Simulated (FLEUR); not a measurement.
**TbS2: which magnetic order is lowest**

Wanted: the moments of TbS2 and the energy of each order that was tried.

Main program and level: FLEUR MaX-R8.1; PBE with U = 6.7 eV, J = 0.7 eV on Tb f; all-electron FLAPW, Dirac cores, scalar-relativistic bands.

Most raw output is cut from this account.

## 1. Set-up

The structure is tetragonal, space group P4/nmm (No. 129). Conventional cell: a = 3.866 Å, b = 3.866 Å, c = 7.973 Å, α = 90.00°, β = 90.00°, γ = 90.00°. Tb has 9 S at 2.84 to 2.91 Å nearest. Nearest to S lie 4 S at 2.73 Å and 4 Tb at 2.91 Å. Nearest to S lie 5 Tb at 2.84 to 2.86 Å. Farther neighbours and most contacts between anions are not listed.

Structure file:

```cif
data_structure
_symmetry_space_group_name_H-M 'P4/nmm:1'
_symmetry_Int_Tables_number 129
_cell_length_a 3.8664
_cell_length_b 3.8664
_cell_length_c 7.9726
_cell_angle_alpha 90.000
_cell_angle_beta 90.000
_cell_angle_gamma 90.000
_cell_volume 119.18
loop_
_atom_site_label
_atom_site_type_symbol
_atom_site_symmetry_multiplicity
_atom_site_Wyckoff_symbol
_atom_site_fract_x
_atom_site_fract_y
_atom_site_fract_z
_atom_site_occupancy
Tb1 Tb 2 c 0.00000 0.50000 0.27343 1
S1 S 2 a 0.00000 0.00000 0.00000 1
S2 S 2 c 0.50000 0.00000 0.36790 1
```

The cell comes from a database of computed structures and need not be the stable phase.

## 2. Run 1 (ferro ++)

The parallel start is the test of whether parallel moments hold. A Hubbard U acts on the open shell, since semilocal functionals spread its electrons too much.

The file n_mmp_mat seeds the f occupations with whole cubic orbitals by Hund's first rule, so that the U acts from the first pass. inpgen writes inp.xml from crystal.txt; cutoffs, mixing, functional, smearing and local orbitals are then set in the file. The k list default-1 (kpts.xml, not shown) is a Γ-centred 6×6×6 mesh; where the ranks do not divide the number of points, some are split in two of half the weight.

inp.xml

```
<?xml version="1.0" encoding="UTF-8" standalone="no"?>
<fleurInput fleurInputVersion="0.39">
   <comment>
      TbS2
   </comment>
   <calculationSetup>
      <cutoffs Kmax="3.6" Gmax="10.8" GmaxXC="10.8" numbands="0"/>
      <scfLoop itmax="130" minDistance="0.0001" maxIterBroyd="15" imix="Anderson" alpha="0.05" precondParam="0.0" spinf="2.0" sdNocoIR="T"/>
      <coreElectrons ctail="T" frcor="F" kcrel="0" coretail_lmax="0"/>
      <xcFunctional name="pbe" relativisticCorrections="F"/>
      <magnetism jspins="2"/>
      <soc l_soc="F" theta="0.0" phi="0.0" spav="F"/>
      <expertModes spex="0" secvar="F"/>
      <geometryOptimization l_f="F" forcealpha="1.0" forcemix="BFGS" epsdisp="0.00001" epsforce="0.00001"/>
      <ldaU l_linMix="F" mixParam="0.05" spinf="1.0"/>
   </calculationSetup>
   <cell>
      <bzIntegration valenceElectrons="62.0" mode="hist" fermiSmearingEnergy="0.00293995">
         <kPointListSelection listName="default-1"/>
         <xi:include xmlns:xi="http://www.w3.org/2001/XInclude" href="kpts.xml"> </xi:include>
      </bzIntegration>
      <xi:include xmlns:xi="http://www.w3.org/2001/XInclude" href="sym.xml"> </xi:include>
      <bulkLattice scale="1.0">
         <bravaisMatrix>
            <row-1>    7.3064921776383960     0.0000000000000000     0.0000000000000000</row-1>
            <row-2>    0.0000000000000000     7.3064921776383960     0.0000000000000000</row-2>
            <row-3>    0.0000000000000000     0.0000000000000000    15.0660047472314158</row-3>
         </bravaisMatrix>
      </bulkLattice>
   </cell>
   <atomSpecies>
      <species name="Terbium (T6.001" element="Tb" atomicNumber="65">
         <mtSphere radius="2.71" gridPoints="895" logIncrement="0.015"/>
         <atomicCutoffs lmax="10" lnonsphr="8"/>
         <electronConfig flipSpins="F">
            <coreConfig>(1s1/2) (2s1/2) (2p1/2) (2p3/2) (3s1/2) (3p1/2) (3p3/2) (4s1/2) (3d3/2) (3d5/2) (4p1/2) (4p3/2) (4d3/2) (4d5/2)</coreConfig>
            <valenceConfig>(5s1/2) (5p1/2) (5p3/2) (6s1/2) (4f5/2) (4f7/2)</valenceConfig>
            <stateOccupation state="(4f5/2)" spinUp="3.0" spinDown="0.8571428571429"/>
            <stateOccupation state="(4f7/2)" spinUp="4.0" spinDown="1.1428571428571"/>
         </electronConfig>
         <energyParameters s="6" p="6" d="5" f="4"/>
         <ldaU l="3" U="6.7" J="0.7" l_amf="F"/>
         <lo type="SCLO" l="0" n="5" eDeriv="0"/>
         <lo type="SCLO" l="1" n="5" eDeriv="0"/>
      </species>
      <species name="Sulfur (S)" element="S" atomicNumber="16">
         <mtSphere radius="2.52" gridPoints="833" logIncrement="0.014"/>
         <atomicCutoffs lmax="10" lnonsphr="8"/>
         <electronConfig flipSpins="F">
            <coreConfig>(1s1/2) (2s1/2) (2p1/2) (2p3/2)</coreConfig>
            <valenceConfig>(3s1/2) (3p1/2) (3p3/2)</valenceConfig>
            <stateOccupation state="(3p1/2)" spinUp="0.666667" spinDown="0.666667"/>
            <stateOccupation state="(3p3/2)" spinUp="1.333333" spinDown="1.333333"/>
         </electronConfig>
         <energyParameters s="3" p="3" d="3" f="4"/>
      </species>
   </atomSpecies>
   <atomGroups>
      <atomGroup species="Terbium (T6.001">
         <relPos label="                   1">-1.000/4.000 1.000/4.000 .2734253100</relPos>
         <relPos label="                   2">1.000/4.000 -1.000/4.000 -.2734253100</relPos>
         <force calculate="T" relaxXYZ="TTT"/>
      </atomGroup>
      <atomGroup species="Sulfur (S)">
         <relPos label="                   3">-1.000/4.000 -1.000/4.000 .0000000000</relPos>
         <relPos label="                   4">1.000/4.000 1.000/4.000 .0000000000</relPos>
         <force calculate="T" relaxXYZ="TTT"/>
      </atomGroup>
      <atomGroup species="Sulfur (S)">
         <relPos label="                   5">1.000/4.000 -1.000/4.000 .3678990200</relPos>
         <relPos label="                   6">-1.000/4.000 1.000/4.000 -.3678990200</relPos>
         <force calculate="T" relaxXYZ="TTT"/>
      </atomGroup>
   </atomGroups>
   <output dos="F" band="F" slice="F">
      <bandDOS minEnergy="-.5*Htr" maxEnergy="0.5*Htr" sigma="0.015" storeEVData="T"/>
      <plotting iplot="0" polar="F">
         <plot TwoD="T" vec1="  1.0  0.0  0.0" vec2="  0.0  1.0  0.0" vec3="  0.0  0.0  1.0" zero="  0.0  0.0  0.0" file="plot"/>
      </plotting>
      <moessbauerParams electricFieldGradient="F" isomerShift="F" coreHyperfine="F" valenceHyperfine="F"/>
   </output>
</fleurInput>
```

crystal.txt

```
TbS2
&input film=F cartesian=F /
3.86642915210  0.00000000000  0.00000000000
0.00000000000  3.86642915210  0.00000000000
0.00000000000  0.00000000000  7.97258637170
1.8897261246
1.0 1.0 1.0

6
65 0.00000000000  0.50000000000  0.27342531000 : 6.001
65 0.50000000000  0.00000000000  0.72657469000 : 6.001
16 0.00000000000  0.00000000000  0.00000000000
16 0.50000000000  0.50000000000  0.00000000000
16 0.50000000000  0.00000000000  0.36789902000
16 0.00000000000  0.50000000000  0.63210098000

&kpt div1=6 div2=6 div3=6 gamma=T /
```

On the command line:

```
$ OMP_NUM_THREADS=1 inpgen -f crystal.txt > inpgen.log  # inp.xml is then edited as shown
$ OMP_NUM_THREADS=1 mpirun -n 4 fleur_MPI > fleur.log
```

Run time: 81 s. Hardware: 4 MPI ranks of Intel Xeon Platinum 8375C at 2.90GHz (Ice Lake), shared host; peak memory 0.4 GiB; 5.4 min of CPU time.

Spin moment in the muffin-tin sphere by atom:

```
atom  spin moment in the muffin-tin sphere (μB)
 Tb1                                       6.02
 Tb2                                       6.02
  S3                                      -0.02
  S4                                      -0.02
  S5                                      -0.04
  S6                                      -0.04
```

Read from the output:

```
free energy                                                       : -681246.4893 eV
program's band gap on this mesh (in a metal only a level spacing) : 0.05454 eV
magnetization                                                     : 12.01 μB
final state                                                       : ferromagnetic
```

After 23 cycles the largest moment stands at 6.02 μB.

## 3. Run 2 (antiferro +-)

An opposed order shows whether neighbours prefer unlike signs.

Changes to inp.xml since step 2:

```diff
@@ -45,2 +45,16 @@
       </species>
+      <species name="Terbium (T-6.001" element="Tb" atomicNumber="65">
+         <mtSphere radius="2.71" gridPoints="895" logIncrement="0.015"/>
+         <atomicCutoffs lmax="10" lnonsphr="8"/>
+         <electronConfig flipSpins="F">
+            <coreConfig>(1s1/2) (2s1/2) (2p1/2) (2p3/2) (3s1/2) (3p1/2) (3p3/2) (4s1/2) (3d3/2) (3d5/2) (4p1/2) (4p3/2) (4d3/2) (4d5/2)</coreConfig>
+            <valenceConfig>(5s1/2) (5p1/2) (5p3/2) (6s1/2) (4f5/2) (4f7/2)</valenceConfig>
+            <stateOccupation state="(4f5/2)" spinUp="0.8571428571429" spinDown="3.0"/>
+            <stateOccupation state="(4f7/2)" spinUp="1.1428571428571" spinDown="4.0"/>
+         </electronConfig>
+         <energyParameters s="6" p="6" d="5" f="4"/>
+         <ldaU l="3" U="6.7" J="0.7" l_amf="F"/>
+         <lo type="SCLO" l="0" n="5" eDeriv="0"/>
+         <lo type="SCLO" l="1" n="5" eDeriv="0"/>
+      </species>
       <species name="Sulfur (S)" element="S" atomicNumber="16">
@@ -59,4 +73,7 @@
       <atomGroup species="Terbium (T6.001">
-         <relPos label="                   1">-1.000/4.000 1.000/4.000 .2734253100</relPos>
-         <relPos label="                   2">1.000/4.000 -1.000/4.000 -.2734253100</relPos>
+         <relPos label="                   1">.0000000000 1.000/2.000 .2734253100</relPos>
+         <force calculate="T" relaxXYZ="TTT"/>
+      </atomGroup>
+      <atomGroup species="Terbium (T-6.001">
+         <relPos label="                   2">1.000/2.000 .0000000000 -.2734253100</relPos>
          <force calculate="T" relaxXYZ="TTT"/>
@@ -64,4 +81,4 @@
       <atomGroup species="Sulfur (S)">
-         <relPos label="                   3">-1.000/4.000 -1.000/4.000 .0000000000</relPos>
-         <relPos label="                   4">1.000/4.000 1.000/4.000 .0000000000</relPos>
+         <relPos label="                   3">.0000000000 .0000000000 .0000000000</relPos>
+         <relPos label="                   4">1.000/2.000 1.000/2.000 .0000000000</relPos>
          <force calculate="T" relaxXYZ="TTT"/>
@@ -69,4 +86,7 @@
       <atomGroup species="Sulfur (S)">
-         <relPos label="                   5">1.000/4.000 -1.000/4.000 .3678990200</relPos>
-         <relPos label="                   6">-1.000/4.000 1.000/4.000 -.3678990200</relPos>
+         <relPos label="                   5">1.000/2.000 .0000000000 .3678990200</relPos>
+         <force calculate="T" relaxXYZ="TTT"/>
+      </atomGroup>
+      <atomGroup species="Sulfur (S)">
+         <relPos label="                   6">.0000000000 1.000/2.000 -.3678990200</relPos>
          <force calculate="T" relaxXYZ="TTT"/>
```

Changes to crystal.txt since step 2:

```diff
@@ -10,3 +10,3 @@
 65 0.00000000000  0.50000000000  0.27342531000 : 6.001
-65 0.50000000000  0.00000000000  0.72657469000 : 6.001
+65 0.50000000000  0.00000000000  0.72657469000 : -6.001
 16 0.00000000000  0.00000000000  0.00000000000
```

Wall time 2.5 min (4 MPI ranks); peak memory 0.57 GiB.

Spin moment in the muffin-tin sphere by atom:

```
atom  spin moment in the muffin-tin sphere (μB)
 Tb1                                       6.03
 Tb2                                      -6.03
  S3                                       0.00
  S4                                       0.00
  S5                                      -0.02
  S6                                       0.02
```

Numbers from this step:

```
free energy                                                       : -681246.4890 eV
program's band gap on this mesh (in a metal only a level spacing) : 0.1768 eV
magnetization                                                     : 0 μB
final state                                                       : antiferromagnetic
```

It lies 0.152 meV a seeded atom over the first start, and its largest moment is 6.03 μB against 6.02 μB.

## 4. A faulty input

An input with a fault is tried, to see how the program answers.

Changes to inp.xml since step 2:

```diff
@@ -7,6 +7,6 @@
       <cutoffs Kmax="3.6" Gmax="10.8" GmaxXC="10.8" numbands="0"/>
-      <scfLoop itmax="130" minDistance="0.0001" maxIterBroyd="15" imix="Anderson" alpha="0.05" precondParam="0.0" spinf="2.0" sdNocoIR="T"/>
+      <scfLoop itmax="100" minDistance="0.0001" maxIterBroyd="15" imix="Anderson" alpha="0.05" precondParam="0.0" spinf="2.0" sdNocoIR="T"/>
       <coreElectrons ctail="T" frcor="F" kcrel="0" coretail_lmax="0"/>
       <xcFunctional name="pbe" relativisticCorrections="F"/>
-      <magnetism jspins="2"/>
+      <magnetism jspins="2" fixed_moment="40.0"/>
       <soc l_soc="F" theta="0.0" phi="0.0" spav="F"/>
```

crystal.txt is that of step 2.

Run time: 6.2 s. Hardware: 4 MPI ranks; peak memory 0.3 GiB.

The input passed the program's checks, and the first cycle failed.

The program's message: “Not enough wavefunctions”

The fault in the input: a fixed moment that the cell can't hold.

The target is far beyond the moments that this cell's electrons form.

## 5. Ranking

Free energies are divided by the number of seeded atoms.

Orders:

```
       start        final state  typed order kept  energy over the lowest (meV a seeded atom)  largest sphere moment (μB)  net moment (μB a primitive cell)  mesh matched  CPU time (s)
    ferro ++      ferromagnetic               yes                                           0                       6.024                             12.01           yes         324.1
antiferro +-  antiferromagnetic               yes                                      0.1523                       6.026                                 0           yes         609.2
```

## 6. Spin–orbit coupling, moments along [001]

Spin–orbit coupling ties the spins to the lattice and lets orbital moments form.

A new self-consistent run of the start ferro ++, with the moments along z. Here n_mmp_mat seeds f states of whole m by Hund's three rules.

Changes to inp.xml since step 2:

```diff
@@ -6,3 +6,3 @@
    <calculationSetup>
-      <cutoffs Kmax="3.6" Gmax="10.8" GmaxXC="10.8" numbands="0"/>
+      <cutoffs Kmax="3.6" Gmax="10.8" GmaxXC="10.8" numbands="182"/>
       <scfLoop itmax="130" minDistance="0.0001" maxIterBroyd="15" imix="Anderson" alpha="0.05" precondParam="0.0" spinf="2.0" sdNocoIR="T"/>
@@ -11,3 +11,3 @@
       <magnetism jspins="2"/>
-      <soc l_soc="F" theta="0.0" phi="0.0" spav="F"/>
+      <soc l_soc="T" theta="0.0" phi="0.0" spav="F"/>
       <expertModes spex="0" secvar="F"/>
```

Changes to crystal.txt since step 2:

```diff
@@ -16,2 +16,3 @@
 
+&soc 0.0000000 0.0000000 /
 &kpt div1=6 div2=6 div3=6 gamma=T /
```

Wall time 10 min (4 MPI ranks); peak memory 0.85 GiB; 41 min of CPU time.

Spin moment in the muffin-tin sphere by atom:

```
atom  spin moment in the muffin-tin sphere (μB)
 Tb1                                       6.00
 Tb2                                       6.00
  S3                                      -0.02
  S4                                      -0.02
  S5                                      -0.03
  S6                                      -0.03
```

Read from the output:

```yaml
free_energy: -681246.5542 eV
program_s_band_gap_on_this_mesh_in_a_metal_only_a_level_spacing: 0.1482 eV
magnetization: 11.96 μB
final_state: ferromagnetic
orbital_moment_along_the_spin: 2.966 μB
```

Orbital moment in the sphere, along the spin axis by atom:

```
atom  orbital moment in the sphere, along the spin axis (μB)
 Tb1                                                    2.97
 Tb2                                                    2.97
  S3                                                    0.00
  S4                                                    0.00
  S5                                                    0.00
  S6                                                    0.00
```

## 7. Outcome

| Property | Result |
| --- | --- |
| lowest state found | ferromagnetic (typed ferro ++) |
| largest site spin moment | 6.02 μB |
| next finished state | antiferromagnetic, 0.152 meV a seeded atom higher |
| orbital moment on the atom of largest spin, along its spin (spin–orbit run) | 2.97 μB |
| spin plus orbital moment | Tb 8.97 μB |

**Reading.** The lowest state found is ferromagnetic, reached from the start ferro ++, with moments up to 6.02 μB. The two lowest states lie so close that the mesh, the functional or spin–orbit coupling could swap them. The orbital moment is parallel to the spin, as Hund's third rule has it for a shell over half filled. The f shell was seeded by Hund's rules, so the run need not end in the lowest state; crystal-field states that mix several m can carry less. Only 2 starts were tried; other patterns of signs, canted and longer-period orders were not. Open f shells have many stationary orbital fillings, so the state need not be the lowest, and spin-only moments miss the orbital part.

[Logs and program files are shortened in this print: banners, set-up blocks, solver, clock and traceback lines can be left out without a mark of their own.]

[Logs are printed without paths, hosts, clocks, repeated set-up lines and the standing remarks that a program may print on its own settings, such as how far it seeks lower states.]

[Hosts, paths, dates, database ids (printed as entryN), source tags and the programs' standing remarks are cut or masked in the printed files.]

[Where a cell is said to come from a database of computed structures, the database is the Materials Project.]
